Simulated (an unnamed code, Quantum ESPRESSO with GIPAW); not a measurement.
# Solid-state NMR of BaLiF3 by GIPAW

What would the 19F NMR spectrum of BaLiF3 look like, and which site gives which line?

What was measured: 19F isotropic shift -98.2 ppm, in “NMR parameters in alkali, alkaline earth and rare earth fluorides from first principle calculations” (2011; arXiv:1105.1645), quoting earlier work. Shifts are on the scales named with the reference lines below.

Calculated with Quantum ESPRESSO with GIPAW 8.0dev (patched build); DFT, PBEsol, plane-wave PAW (pslibrary 1.0.0 recipes), scalar-relativistic, GIPAW; a patched development version of the program.

## Step 1: Set-up

Symmetry: Pm-3m, No. 221, cubic system. The conventional cell has a = 3.989 Å, b = 3.989 Å, c = 3.989 Å, α = 90.00°, β = 90.00°, γ = 90.00°. Ba has 12 F at 2.82 Å nearest. Nearest to F lie 2 Li at 1.99 Å and 4 Ba at 2.82 Å. Li has 6 F at 1.99 Å nearest. Farther neighbours and most contacts between anions are not listed.

The cell is a computed entry of the Materials Project.

## Step 2: The SCF step

GIPAW is a response on top of the ground state, so the wavefunctions come first. Their errors pass straight into the induced current, hence the tight threshold. No empty states are asked for: the response is solved without them. The mesh has a spacing of 0.40 Å⁻¹ at most. The PAW files were made with ld1.x from the pslibrary 1.0.0 recipes, with GIPAW reconstruction switched on (the recipe of F slightly mended, as the packaged one fails to give a sound file).

Input file scf.in:

```
&control
  calculation = 'scf'
  prefix = 'x'
  outdir = './tmp/'
  pseudo_dir = './'
/
&system
  ibrav = 0
  nat = 5
  ntyp = 3
  ecutwfc = 55
  ecutrho = 330
  nbnd = 17
/
&electrons
  conv_thr = 1.0d-10
  mixing_beta = 0.7
  electron_maxstep = 100
/
ATOMIC_SPECIES
  Ba 137.327 Ba.pbesol-spn-kjpaw_psl.1.0.0-gipaw.UPF
  F 18.998 F.pbesol-n-kjpaw_psl.1.0.0-gipaw.UPF
  Li 6.940 Li.pbesol-sl-kjpaw_psl.1.0.0-gipaw.UPF
CELL_PARAMETERS angstrom
  3.98858164 0.00000000 0.00000000
  0.00000000 3.98858164 0.00000000
  0.00000000 0.00000000 3.98858164
ATOMIC_POSITIONS crystal
  Ba 0.00000000 0.00000000 0.00000000
  F 0.50000000 0.00000000 0.50000000
  F 0.50000000 0.50000000 0.00000000
  F 0.00000000 0.50000000 0.50000000
  Li 0.50000000 0.50000000 0.50000000
K_POINTS automatic
  4 4 4 1 1 1
```

On the command line:

```console
$ mpirun -np 4 pw.x -nk 4 -in scf.in > scf.out
```

The log of the run:

```text
[...]
as large as its charge; the limit is 4.5
     Functions over the limit replaced by smooth ones with the moment of the charge, as mend_augmentation asks: 4
     This moves results (see INPUT_PW). Waves and levels in the save fit builds from 8.0dev_s219 on
     using ibrav=0 with symmetry is DISCOURAGED, use correct ibrav instead

     bravais-lattice index     =            0
     lattice parameter (alat)  =       7.5373  a.u.
     unit-cell volume          =     428.2053 (a.u.)^3
     number of atoms/cell      =            5
     number of atomic types    =            3
     number of electrons       =        34.00
     number of Kohn-Sham states=           17
     kinetic-energy cutoff     =      55.0000  Ry
     charge density cutoff     =     330.0000  Ry
     scf convergence threshold =      1.0E-10
     mixing beta               =       0.7000
     number of iterations used =            8  plain     mixing
     Exchange-correlation= SLA-PW-PSX-PSC
                           (   1   4  10   8   0   0   0)
[...]
Ba               10.00   137.32700     Ba( 1.00)
     F                 7.00    18.99800     F ( 1.00)
     Li                3.00     6.94000     Li( 1.00)

     48 Sym. Ops., with inversion, found
[...]
number of k points=     4
[...]
Dense  grid:    43387 G-vectors     FFT dimensions: (  45,  45,  45)

     Smooth grid:    23583 G-vectors     FFT dimensions: (  36,  36,  36)

     Check: negative core charge=   -0.000002

     Initial potential from superposition of free atoms

     starting charge      33.9795, renormalised to      34.0000
     Starting wfcs are   22 randomized atomic wfcs

     Self-consistent Calculation

     iteration #  1     ecut=    55.00 Ry     beta= 0.70
     Davidson diagonalization with overlap
     ethr =  1.00E-02,  avg # of iterations =  1.8

     total energy              =    -621.50935034 Ry
     estimated scf accuracy    <       0.49471168 Ry

     iteration #  2     ecut=    55.00 Ry     beta= 0.70
     Davidson diagonalization with overlap
     ethr =  1.46E-03,  avg # of iterations =  3.2

     total energy              =    -621.65830326 Ry
     estimated scf accuracy    <       0.58174942 Ry

     iteration #  3     ecut=    55.00 Ry     beta= 0.70
     Davidson diagonalization with overlap
     ethr =  1.46E-03,  avg # of iterations =  2.0

     total energy              =    -621.76404035 Ry
     estimated scf accuracy    <       0.00322233 Ry

[...]
total energy              =    -621.76840099 Ry
[...]
iteration # 19     ecut=    55.00 Ry     beta= 0.70
     Davidson diagonalization with overlap
     ethr =  2.81E-12,  avg # of iterations =  5.5

     total energy              =    -621.76840099 Ry
     estimated scf accuracy    <          7.2E-09 Ry

     iteration # 20     ecut=    55.00 Ry     beta= 0.70
     Davidson diagonalization with overlap
     ethr =  2.81E-12,  avg # of iterations =  5.0

     End of self-consistent calculation
     [one-electron energies left out]

!    total energy              =    -621.76840099 Ry
     total all-electron energy =    -16878.201769 Ry
     estimated scf accuracy    <          6.2E-11 Ry

     The total energy is the sum of the following terms:
     one-electron contribution =     -62.47341890 Ry
     hartree contribution      =      53.25113520 Ry
     xc contribution           =     -52.35272367 Ry
     ewald contribution        =    -159.53562434 Ry
     one-center paw contrib.   =    -400.65776928 Ry

     convergence has been achieved in  20 iterations
[...]
JOB DONE.
```

The job ended after 10 s (4 MPI ranks of Intel Xeon Platinum 8488C (Sapphire Rapids), shared host; peak memory 0.62 GiB).

It converged in 20 cycles to an estimated accuracy of 6e-11 Ry, on 4 irreducible k-points.

## Step 3: Shieldings

The job finds the current that a weak uniform field induces (applied as a long wave, q_gipaw) and the field that this current makes at each nucleus. On atoms with p or d valence electrons much of the paramagnetic part arises close to the nucleus, where the PAW partial waves rebuild the true states. pawproj makes the reconstruction use the PAW data sets' own projectors.

Input file nmr.in:

```
&inputgipaw
  job = 'nmr'
  prefix = 'x'
  tmp_dir = './tmp/'
  restart_mode = 'from_scratch'
  verbosity = 'low'
  q_gipaw = 0.01
  spline_ps = .true.
  conv_threshold = 1.0d-14
  use_nmr_macroscopic_shape = .false.
  pawproj(1) = .true.
  pawproj(2) = .true.
  pawproj(3) = .true.
/
```

On the command line:

```console
$ mpirun -np 4 gipaw.x -in nmr.in > nmr.out
```

The log of the run:

```text
[banner, memory and clock lines left out]
[a note of our patched build left out]

     Parallelizing q-star over 1 images

     IMPORTANT: XC functional enforced from input :
     Exchange-correlation= PBESOL
                           (   1   4  10   8   0   0   0)
     Any further DFT definition will be discarded
     Please, verify this is what you really want

     In Ba.pbesol-spn-kjpaw_psl.1.0.0-gipaw.UPF the largest augmentation function (projectors 4 and 5, L = 2) is 20.3 times
     as large as its charge; the limit is 4.5
     Functions over the limit replaced by smooth ones with the moment of the charge, as in the saved run: 4

     Check: negative core charge=   -0.000002
[...]
projs nearly linearly dependent: l=0  n1,n2= 1, 2  s=  0.99040722
[...]
alpha_pv=     80.1031 eV

     spline_ps is .false., expect some extrapolation errors

     q-space interpolation up to    66.00 Rydberg

     GIPAW job: nmr
     NMR macroscopic correction: no
[...]
Computing the magnetic susceptibility     isolve=0    ethr=  0.1000E-13
     Starting from scratch
     k-point #    1 of     4      pool #  1    cpu time:       1.3
[...]
End of magnetic susceptibility calculation

     f-sum rule (1st term):
           -31.6616          0.0000          0.0000
             0.0000        -31.6616          0.0000
             0.0000          0.0000        -31.6616

     f-sum rule (2nd term):
            -0.7799          0.0000          0.0000
             0.0000         -0.7799          0.0000
             0.0000          0.0000         -0.7799

     f-sum rule (should be   -32.4337):
           -32.4415          0.0000          0.0000
             0.0000        -32.4415          0.0000
             0.0000          0.0000        -32.4415

[... susceptibilities left out ...]
     Contributions to the NMR chemical shifts: -------------------------------

     Macroscopic shape contribution in ppm:                    0.00
             0.0000          0.0000          0.0000
             0.0000          0.0000          0.0000
             0.0000          0.0000          0.0000

     Core contribution in ppm:

     Atom  1  Ba  pos: (  0.000000  0.000000  0.000000)  core sigma:        6128.20
     Atom  2  F   pos: (  0.500000  0.000000  0.500000)  core sigma:         305.83
     Atom  3  F   pos: (  0.500000  0.500000  0.000000)  core sigma:         305.83
     Atom  4  F   pos: (  0.000000  0.500000  0.500000)  core sigma:         305.83
     Atom  5  Li  pos: (  0.500000  0.500000  0.500000)  core sigma:           0.00

     Bare contribution in ppm:

     Atom  1  Ba  pos: (  0.000000  0.000000  0.000000)  bare sigma:         103.16
[...]
Atom  2  F   pos: (  0.500000  0.000000  0.500000)  bare sigma:          74.20
[...]
Atom  3  F   pos: (  0.500000  0.500000  0.000000)  bare sigma:          74.20
[...]
Atom  4  F   pos: (  0.000000  0.500000  0.500000)  bare sigma:          74.20
[...]
Atom  5  Li  pos: (  0.500000  0.500000  0.500000)  bare sigma:          10.54
[...]
Diamagnetic contribution in ppm:

     Atom  1  Ba  pos: (  0.000000  0.000000  0.000000)  dia sigma:         -38.38
[...]
Atom  2  F   pos: (  0.500000  0.000000  0.500000)  dia sigma:          43.09
[...]
Atom  3  F   pos: (  0.500000  0.500000  0.000000)  dia sigma:          43.09
[...]
Atom  4  F   pos: (  0.000000  0.500000  0.500000)  dia sigma:          43.09
[...]
Atom  5  Li  pos: (  0.500000  0.500000  0.500000)  dia sigma:          69.85
[...]
Paramagnetic contribution in ppm:

     Atom  1  Ba  pos: (  0.000000  0.000000  0.000000)  para sigma:       -3382.39
[...]
Atom  2  F   pos: (  0.500000  0.000000  0.500000)  para sigma:         103.15
[...]
Atom  3  F   pos: (  0.500000  0.500000  0.000000)  para sigma:         103.15
[...]
Atom  4  F   pos: (  0.000000  0.500000  0.500000)  para sigma:         103.15
[...]
Atom  5  Li  pos: (  0.500000  0.500000  0.500000)  para sigma:          -1.68
[...]
Paramagnetic US occ-occ contribution in ppm:

     Atom  1  Ba  pos: (  0.000000  0.000000  0.000000)  para_oo sigma:         -10.42
[...]
Atom  2  F   pos: (  0.500000  0.000000  0.500000)  para_oo sigma:           0.51
[...]
Atom  3  F   pos: (  0.500000  0.500000  0.000000)  para_oo sigma:           0.51
[...]
Atom  4  F   pos: (  0.000000  0.500000  0.500000)  para_oo sigma:           0.51
[...]
Atom  5  Li  pos: (  0.500000  0.500000  0.500000)  para_oo sigma:          -0.01
[...]
Paramagnetic US L_R Q_R contribution in ppm:

     Atom  1  Ba  pos: (  0.000000  0.000000  0.000000)  para_lq sigma:        2399.44
[...]
Atom  2  F   pos: (  0.500000  0.000000  0.500000)  para_lq sigma:        -307.14
[...]
Atom  3  F   pos: (  0.500000  0.500000  0.000000)  para_lq sigma:        -307.14
[...]
Atom  4  F   pos: (  0.000000  0.500000  0.500000)  para_lq sigma:        -307.14
[...]
Atom  5  Li  pos: (  0.500000  0.500000  0.500000)  para_lq sigma:          -0.24
[...]
Total NMR chemical shifts in ppm: ---------------------------------------
     (adopting the Simpson convention for anisotropy and asymmetry)-----------

     Atom  1  Ba  pos: (  0.000000  0.000000  0.000000)  Total sigma:        5199.62
          5199.6223          0.0000         -0.0000
             0.0000       5199.6223          0.0000
             0.0000          0.0000       5199.6223

     Ba      1    anisotropy:      0.00    eta:    0.0000
[...]
Atom  2  F   pos: (  0.500000  0.000000  0.500000)  Total sigma:         219.64
           264.1981          0.0000         -0.0000
             0.0000        130.5196         -0.0000
            -0.0000         -0.0000        264.1981

     F       2    anisotropy:   -133.68    eta:    0.0000
[...]
Atom  3  F   pos: (  0.500000  0.500000  0.000000)  Total sigma:         219.64
[... its tensor is left out ...]
     Atom  4  F   pos: (  0.000000  0.500000  0.500000)  Total sigma:         219.64
[... its tensor is left out ...]
     Atom  5  Li  pos: (  0.500000  0.500000  0.500000)  Total sigma:          78.45
            78.4514          0.0000         -0.0000
            -0.0000         78.4514          0.0000
             0.0000          0.0000         78.4514

     Li      5    anisotropy:      0.00    eta:    0.0000
[...]
```

The job ended after 22 s (4 MPI ranks; peak memory 0.38 GiB; 86 s of CPU time).

The f-sum rule is met to 0.0078 of 32.4 (0.02 %). Converged shieldings require that this miss be small, but a small miss does not prove them. This build smooths some augmentation functions of the files as it reads them, which, it says, moves results; by how much was not measured here.

From the symmetric part of each tensor, with principal values σ11 ≤ σ22 ≤ σ33: σ_iso is their mean, the span is σ33 − σ11 and the skew 3(σ_iso − σ22)/span. (gipaw.x prints an anisotropy in another convention.)

```tsv
site	atom no.	atoms in cell	σ_iso (ppm)	span (ppm)	skew
Ba	1	1	5200	0	-
F	2	3	219.6	133.7	-1.00
Li	5	1	78.45	0.00	-
```

The macroscopic shape term is switched off. For a spherical sample the valence susceptibility of this run would add about 10 ppm to every site, a rough estimate, since the susceptibility converges slowly and lacks part of the PAW terms. Differences within the crystal don't depend on it, but shieldings of different compounds can't be compared to better than a few ppm without it.

Ba and Li sit on cubic site symmetry, where the tensor must be isotropic. An axis of order three or more runs through F, so two principal values coincide and the skew is ±1. In this run the largest span is that of F (site symmetry 4/mmm), with principal values 130.5, 264.2 and 264.2 ppm.

How the isotropic values are made up (ppm). The core part is that of the free atom's core; bare is the current of the smooth valence states; the last two are what the PAW spheres add to the diamagnetic and the paramagnetic current:

```tsv
site	core	bare	reconstruction, dia	reconstruction, para
Ba	6128.2	103.2	-38.4	-993.4
F	305.8	74.2	43.1	-203.5
Li	0.0	10.5	69.8	-1.9
```

The quadrupolar nuclei (7Li and 137Ba) sit on sites where the field gradient vanishes by symmetry, so they have no quadrupolar coupling.

## Step 4: From shieldings to shifts

A shielding is counted from the bare nucleus and a shift from a reference compound, with the opposite sign. A fitted line does better than one reference, as its slope takes up part of the functional's error. For ¹H and ⁷Li, with little paramagnetic shielding, slope and scatter come mostly from geometry, vibration and the shape term.

Shifts follow from reference lines fitted to measured solids with this functional and these files. 19F: δ = (89.7 − σ) / 1.261, zero at CFCl3, fitted to 13 measured values, from BaF2, CdF2, InF3, K3YF6, KF, LiF, MgF2, NaF and YF3 and others, with a scatter of 7.2 ppm r.m.s. (this compound left out) (CaF2, LaF3 and ScF3 fall off this line, as semilocal functionals put their cations' empty d or f shells too low, and are left out), on σ without the shape term; 7Li: δ = (87.45 − σ), zero at aqueous Li+, fitted to 8 measured values, from Li2CO3, Li2O, Li2S, Li2Si2O5, LiBr, LiCl, LiF and LiPF6, with a scatter of 0.96 ppm r.m.s., with σ taken with the shape term of a sphere (10.0 ppm here). Kinds of site that fitted badly were split off after the misses were seen, so the scatter is that of the points kept.

Covalently bonded atoms count as neighbours within 1.18 times the sum of their radii. Otherwise a cation's neighbours lie within 1.2 times its shortest bond (1.3 for large cations, each anion's radius taken off where they differ), and an anion's are the cations that count it.

```tsv
site	atom no.	atoms in cell	surroundings	bonds (Å)	δ_iso (ppm)
Ba	1	1	BaF12	2.820	-
F	2	3	bound to Li2Ba4	1.99 to 2.82	-103.1
Li	5	1	LiF6	1.994	-1.03
```

Simulated spectrum: 19F MAS at 30 kHz, 23.5 T (941.8 MHz), lines broadened by 2 ppm; rigid lattice, with dipolar and J couplings left out. Its lines over 1.5 % of the strongest:

```tsv
δ (ppm)	area
-7.5	0.02
-39.4	0.16
-71.2	0.27
-103.1	1.00
-134.9	0.55
-166.8	0.05
```

Spinning sidebands lie 31.9 ppm apart.

Simulated spectrum, 7Li fast MAS, 9.4 T (155.6 MHz), lines broadened by 0.5 ppm; rigid lattice, with dipolar and J couplings and satellite transitions left out: a single narrow line at -1.03 ppm.

## Step 5: Other settings and structures

Each row names what was changed: another mesh tests the sampling of the zone; another functional shows how far the paramagnetic term hangs on the exchange-correlation form; another cutoff tests the basis.

Changes of σ_iso (ppm) against the run above (PBEsol, cutoffs 55 and 330 Ry, mesh 4×4×4, 2.1 min). Times are CPU times of pw.x and gipaw.x together, on 4 MPI ranks of Intel Xeon Platinum 8488C (Sapphire Rapids), shared host; on a shared host they are rough. A run is marked as doubtful where the f-sum miss passes 0.015 electrons, or that much for each three atoms in larger cells (with Tl, Pb, Hg, Bi or Sn a third of that, or a mesh spacing over 0.26 Å⁻¹), or where the susceptibility is unphysically large.

```tsv
run	CPU time	f-sum miss	Ba	F	Li
mesh 5×5×5	4 min	0.0070	-0.5	-0.6	-0.00
LDA	3.1 min	0.013	-39.6	-7.9	-0.93
cutoffs 40 and 330 Ry (marked)	93 s	0.040	+1.8	+0.4	+0.07
mesh 3×3×3 (marked)	2.1 min	0.034	+37.9	-1.2	-0.01
Wu-Cohen	2.1 min	0.0078	+5.4	+0.7	+0.36
cutoffs 70 and 420 Ry	3.4 min	0.0022	+0.7	+0.0	-0.00
```

The largest move is -39.6 ppm, on Ba, from LDA.

## Step 6: Calculated and measured

```tsv
quantity	site	measured	calculated	difference
19F isotropic shift (ppm)	F	-98.2	-103.1	-4.9
```

## Step 7: What came out

```yaml
19f_shift: -103.1 ppm
7li_shift: -1.03 ppm
137ba_shielding_without_shape_term: 5200 ppm
```

19F has one site (bound to Li2Ba4), with isotropic shift -103.1 ppm. 7Li has one site (LiF6), with isotropic shift -1.03 ppm. Verdict on the shifts: 19F good, missed by 4.9 ppm at most, within the scatter of its line. Going to mesh 5×5×5 changes no isotropic shielding by more than 0.64 ppm, so the main run is converged in that respect. Going to cutoffs 70 and 420 Ry changes no isotropic shielding by more than 0.70 ppm, so the main run is converged in that respect. The largest change with the functional is 39.6 ppm in absolute shielding; part of that drops out once each functional has its own reference line. Spin-orbit coupling is missing, which matters for Ba. The scalar-relativistic files are used with non-relativistic response operators, which weighs most on the heavy atoms' own shieldings. This build of gipaw.x prints that it is not audited and that its numbers are no references by themselves. It also reports spline_ps as false although the input sets it; why was not traced. pw.x warned of eigenvalues not converged in some cycles of 1 ground-state run, which then met the threshold.

[Banner, clock, file and message-heading lines were taken out of the pw.x and gipaw.x logs.]

[Logs are printed without paths, hosts, clocks, repeated set-up lines and the standing remarks that a program may print on its own settings, such as how far it seeks lower states.]

[Hosts, paths, dates, database ids (printed as entryN), source tags and the programs' standing remarks are cut or masked in the printed files.]

[Where no reference line passes its bar on scatter, no shift is given, so a measured shift of this compound may stand uncompared.]
